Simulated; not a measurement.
# Collinear magnetic orders of MnAs, part 2 of 2

A self-consistent run ends on one state, which hangs on the start. Several orders of MnAs are therefore started and their energies compared.

Plane-wave spin-polarised DFT; first run at PBEsol; each input names its own settings.

So far, largest site moment (μB): step 2 (start 1: ferro ++) 3.10; step 3 (start 2: antiferro +−) 2.95; step 4 (order 3, typed as antiferro q=(0,1/2,0) +−+−) 2.96; step 5 (order 4, typed as antiferro q=(0,1/2,1/2) +−+−) 3.02.

The database entry behind the starting cell differs from later determinations by our own check (0.1 to 0.3 % short, probably kX units), so it need not match the best structure at ambient conditions.

## 6. Start 5: antiferro q=(0,1/2,0) +−−+

Level of this step: PBEsol; plane-wave spin-polarised DFT, collinear, default PAW files, self-consistent single point.

The cell is doubled to 8 atoms to hold this order.

input.yaml reads:

```yaml
crystal:
  lattice:
    - [3.71, 0.0, 0.0]
    - [-3.71, 6.425908496, 0.0]
    - [0.0, 0.0, 5.691]
  atoms:
    - { symbol: Mn, position: [0.0, 0.0, 0.0], spin: 3.5 }
    - { symbol: Mn, position: [0.0, 0.5, 0.0], spin: -3.5 }
    - { symbol: Mn, position: [0.0, 0.0, 0.5], spin: -3.5 }
    - { symbol: Mn, position: [0.0, 0.5, 0.5], spin: 3.5 }
    - { symbol: As, position: [0.3333333333, 0.3333333334, 0.25] }
    - { symbol: As, position: [0.3333333333, 0.8333333333, 0.25] }
    - { symbol: As, position: [0.6666666667, 0.1666666666, 0.75] }
    - { symbol: As, position: [0.6666666667, 0.6666666666, 0.75] }
magnetization:
  spin_polarized: true
kpoints:
  mp_grid: { grid: [12, 6, 8] }
hamiltonian:
  xc: pbesol
scf:
  occupations: { method: fermi_dirac, width: 0.1 }
  lower_state_search: "off"
checkpoint:
  write: ground.run
  compress: false
  write_wavefunctions: false
  write_every: 100000
```

Command:

```
dft run input.yaml --threads 2 --pin off --max-ram 5120MiB --backend cpu --events-out ev --progress --plain --runs-dir out
```

Numbers of over 12 decimals in the logs are rounded to 6 here.

The log of the run:

```text
[...]
Crystal: 8 atoms, lattice volume = 135.674 Å³
Basis set: ecut = 420 eV, 2675 PW (Γ)
Bands: 81, of which v1, the nominal top of the filled ones, is band 60 counted from 1 (59 counted from 0)
Symmetry: 8 space group operations
[...]
k-points: 125 of 576
[...]
Starting moments: Σ|m| = 14 μB on 4 of 8 sites
[...]
Per-site moments (μB) at R_I (Å): [(3.066486, 1.060715), (-3.066486, 1.060715), (-3.066486, 1.060715), (3.066486, 1.060715), (3.8979329792691235e-17, 1.060715), (2.398941182394308e-17, 1.060715), (-7.996350632162545e-17, 1.060715), (-2.809603421163473e-17, 1.060715)]
Free energy (F): -34727.998100 eV
[...]
Internal energy: -34727.793226 eV  (E = F + TS)
E sigma→0 (E₀):  -34727.895663 eV
Entropy (-TS):   -0.204875 eV (-25.609 meV/atom)
Fermi energy:    13.078604 eV
[...]
[key lines of the parts left out:]
SCF converged after 11 iterations
Magnetization: 0.0000 μB (60.0000 up, 60.0000 down)
```

The job ended after 38 s (2 threads of Arm Neoverse V2, shared host; peak memory 1.6 GiB; 75 s of CPU time).

The run ends antiferromagnetic, with moments up to 3.07 μB, 48.7 meV an atom above the first run in free energy.

## 7. Order 6, typed as antiferro q=(0,0,1/2) +−+−

The cell is doubled to 8 atoms to hold this order.

This run holds the same structure in another cell (b 7.420 → 3.710 Å, c 5.691 → 11.382 Å).

input.yaml, the sections that differ from step 6:

```yaml
crystal:
  lattice:
    - [3.71, 0.0, 0.0]
    - [-1.855, 3.212954248, 0.0]
    - [0.0, 0.0, 11.382]
  atoms:
    - { symbol: Mn, position: [0.0, 0.0, 0.0], spin: 3.5 }
    - { symbol: Mn, position: [0.0, 0.0, 0.5], spin: -3.5 }
    - { symbol: Mn, position: [0.0, 0.0, 0.25], spin: 3.5 }
    - { symbol: Mn, position: [0.0, 0.0, 0.75], spin: -3.5 }
    - { symbol: As, position: [0.3333333333, 0.6666666667, 0.125] }
    - { symbol: As, position: [0.3333333333, 0.6666666667, 0.625] }
    - { symbol: As, position: [0.6666666667, 0.3333333333, 0.375] }
    - { symbol: As, position: [0.6666666667, 0.3333333333, 0.875] }
kpoints:
  mp_grid: { grid: [12, 12, 4] }
# magnetization, hamiltonian, scf, checkpoint: as in step 6
```

The log of the run:

```text
[...]
Crystal: 8 atoms, lattice volume = 135.674 Å³
Basis set: ecut = 420 eV, 2667 PW (Γ)
Bands: 81, of which v1, the nominal top of the filled ones, is band 60 counted from 1 (59 counted from 0)
Symmetry: 12 space group operations
[...]
k-points: 57 of 576 (time reversal used)
[...]
Starting moments: Σ|m| = 14 μB on 4 of 8 sites
[...]
Per-site moments (μB) at R_I (Å): [(3.021181, 1.060715), (-3.021181, 1.060715), (3.021181, 1.060715), (-3.021181, 1.060715), (-0.110817, 1.060715), (0.110817, 1.060715), (1.8405443242760172e-16, 1.060715), (-2.370535660489359e-16, 1.060715)]
Free energy (F): -34728.325803 eV
[...]
Internal energy: -34728.163568 eV  (E = F + TS)
E sigma→0 (E₀):  -34728.244686 eV
Entropy (-TS):   -0.162235 eV (-20.279 meV/atom)
Fermi energy:    13.060233 eV
[...]
[key lines of the parts left out:]
SCF converged after 11 iterations
Magnetization: 0.0000 μB (60.0000 up, 60.0000 down)
```

Elapsed: 29 s, on 2 threads; peak memory 0.9 GiB; 57 s of CPU time.

The run ends antiferromagnetic, with moments up to 3.02 μB, 7.77 meV an atom above the first run in free energy.

## 8. Ranking

Lowest of the starts tried; no proof of the ground state. Ranking, by row:

```
                 typed order        final state  order kept  energy over the lowest (meV an atom)  energy (meV a magnetic atom)  largest moment (μB)  net moment (μB a cell)  atoms
                    ferro ++      ferromagnetic         yes                                     0                             0                3.097                   6.174      4
  antiferro q=(0,0,1/2) +-+-  antiferromagnetic         yes                                 7.767                         15.53                3.021                       0      8
                antiferro +-  antiferromagnetic         yes                                 30.52                         61.04                2.946                       0      4
  antiferro q=(0,1/2,0) +-+-  antiferromagnetic         yes                                 33.35                         66.69                2.956                       0      8
antiferro q=(0,1/2,1/2) +-+-  antiferromagnetic         yes                                 45.62                         91.23                3.023                       0      8
  antiferro q=(0,1/2,0) +--+  antiferromagnetic         yes                                 48.73                         97.46                3.066                       0      8
```

## 9. Check by the couplings

Couplings from a run on the lowest state (constrained moments), for some of the shells:

```
 pair  distance (Å)  mean J (meV)  range within the shell (meV)
Mn–Mn          2.85          28.5                             0
Mn–Mn          3.71          6.61                             0
Mn–Mn          4.68         -1.62                             0
Mn–Mn          5.69         -4.58                             0
Mn–Mn          6.43        -0.882                             0
Mn–Mn          6.79        -0.706                             0
Mn–Mn          7.03          1.39                             0
Mn–Mn          7.42         0.776                             0
```

With E = −Σ J e·e over ordered pairs, summed pair by pair out to 11.35 Å, the orders cost (meV a magnetic atom):

| typed order | self-consistent | from the couplings |
| --- | --- | --- |
| ferro ++ | 0.0 | 0.0 |
| antiferro q=(0,0,1/2) +-+- | 15.5 | 51.6 |
| antiferro +- | 61.0 | 99.9 |
| antiferro q=(0,1/2,0) +-+- | 66.7 | 55.0 |
| antiferro q=(0,1/2,1/2) +-+- | 91.2 | 87.3 |
| antiferro q=(0,1/2,0) +--+ | 97.5 | 152.4 |

## 10. Results

```json
{
  "lowest state found": "ferromagnetic (typed ferro ++)",
  "largest site moment in that state": "3.10 μB",
  "net moment a cell in that state": "6.17 μB",
  "next state": "antiferromagnetic, 15.5 meV a magnetic atom higher"
}
```

In words: Of the runs that finished, the ferromagnetic state from the start «ferro ++» lies lowest, with moments up to 3.10 μB, 16 meV a magnetic atom below the next, an antiferromagnetic state. The moments on Mn change by no more than 5 % between the orders, so they keep their size. The couplings rank the orders otherwise than the self-consistent runs; why was not tested.

Caveats: The k meshes of the cells are not all equivalent, which blurs small differences. Only free energies at a smearing of 0.1 eV are compared; with states at the Fermi level the differences shift at zero width. Only the starts of this study were tried; further patterns, canted and longer-period orders are not in the ranking. Computed site moments are spin alone, and a bulk measurement is set against the net moment of the parallel state; measured ones hold the orbital part as well. The cell is a database entry; whether it is the phase that this substance takes at low temperature was not checked, so the results belong to this structure alone. The program's own search for lower states was off in the run that this rests on.

Calculation against experiment:

| quantity | measured | PBEsol |
| --- | --- | --- |
| moment (net of the parallel state, a Mn) (μB) | 3.4 | 3.09 (-9.2 %) |

Measured values from arxiv:2408.07781 (2024).

How well it matches: The moment is off by -9.2 %. No cell relaxation is part of this session.

[Logs and program files are shortened in this print: banners, set-up blocks, solver, clock and traceback lines can be left out without a mark of their own.]

[Logs are printed without paths, hosts, clocks, repeated set-up lines and the standing remarks that a program may print on its own settings, such as how far it seeks lower states.]

[Hosts, paths, dates, database ids (printed as entryN), source tags and the programs' standing remarks are cut or masked in the printed files.]

[Where a cell is said to come from a database of computed structures, the database is the Materials Project.]
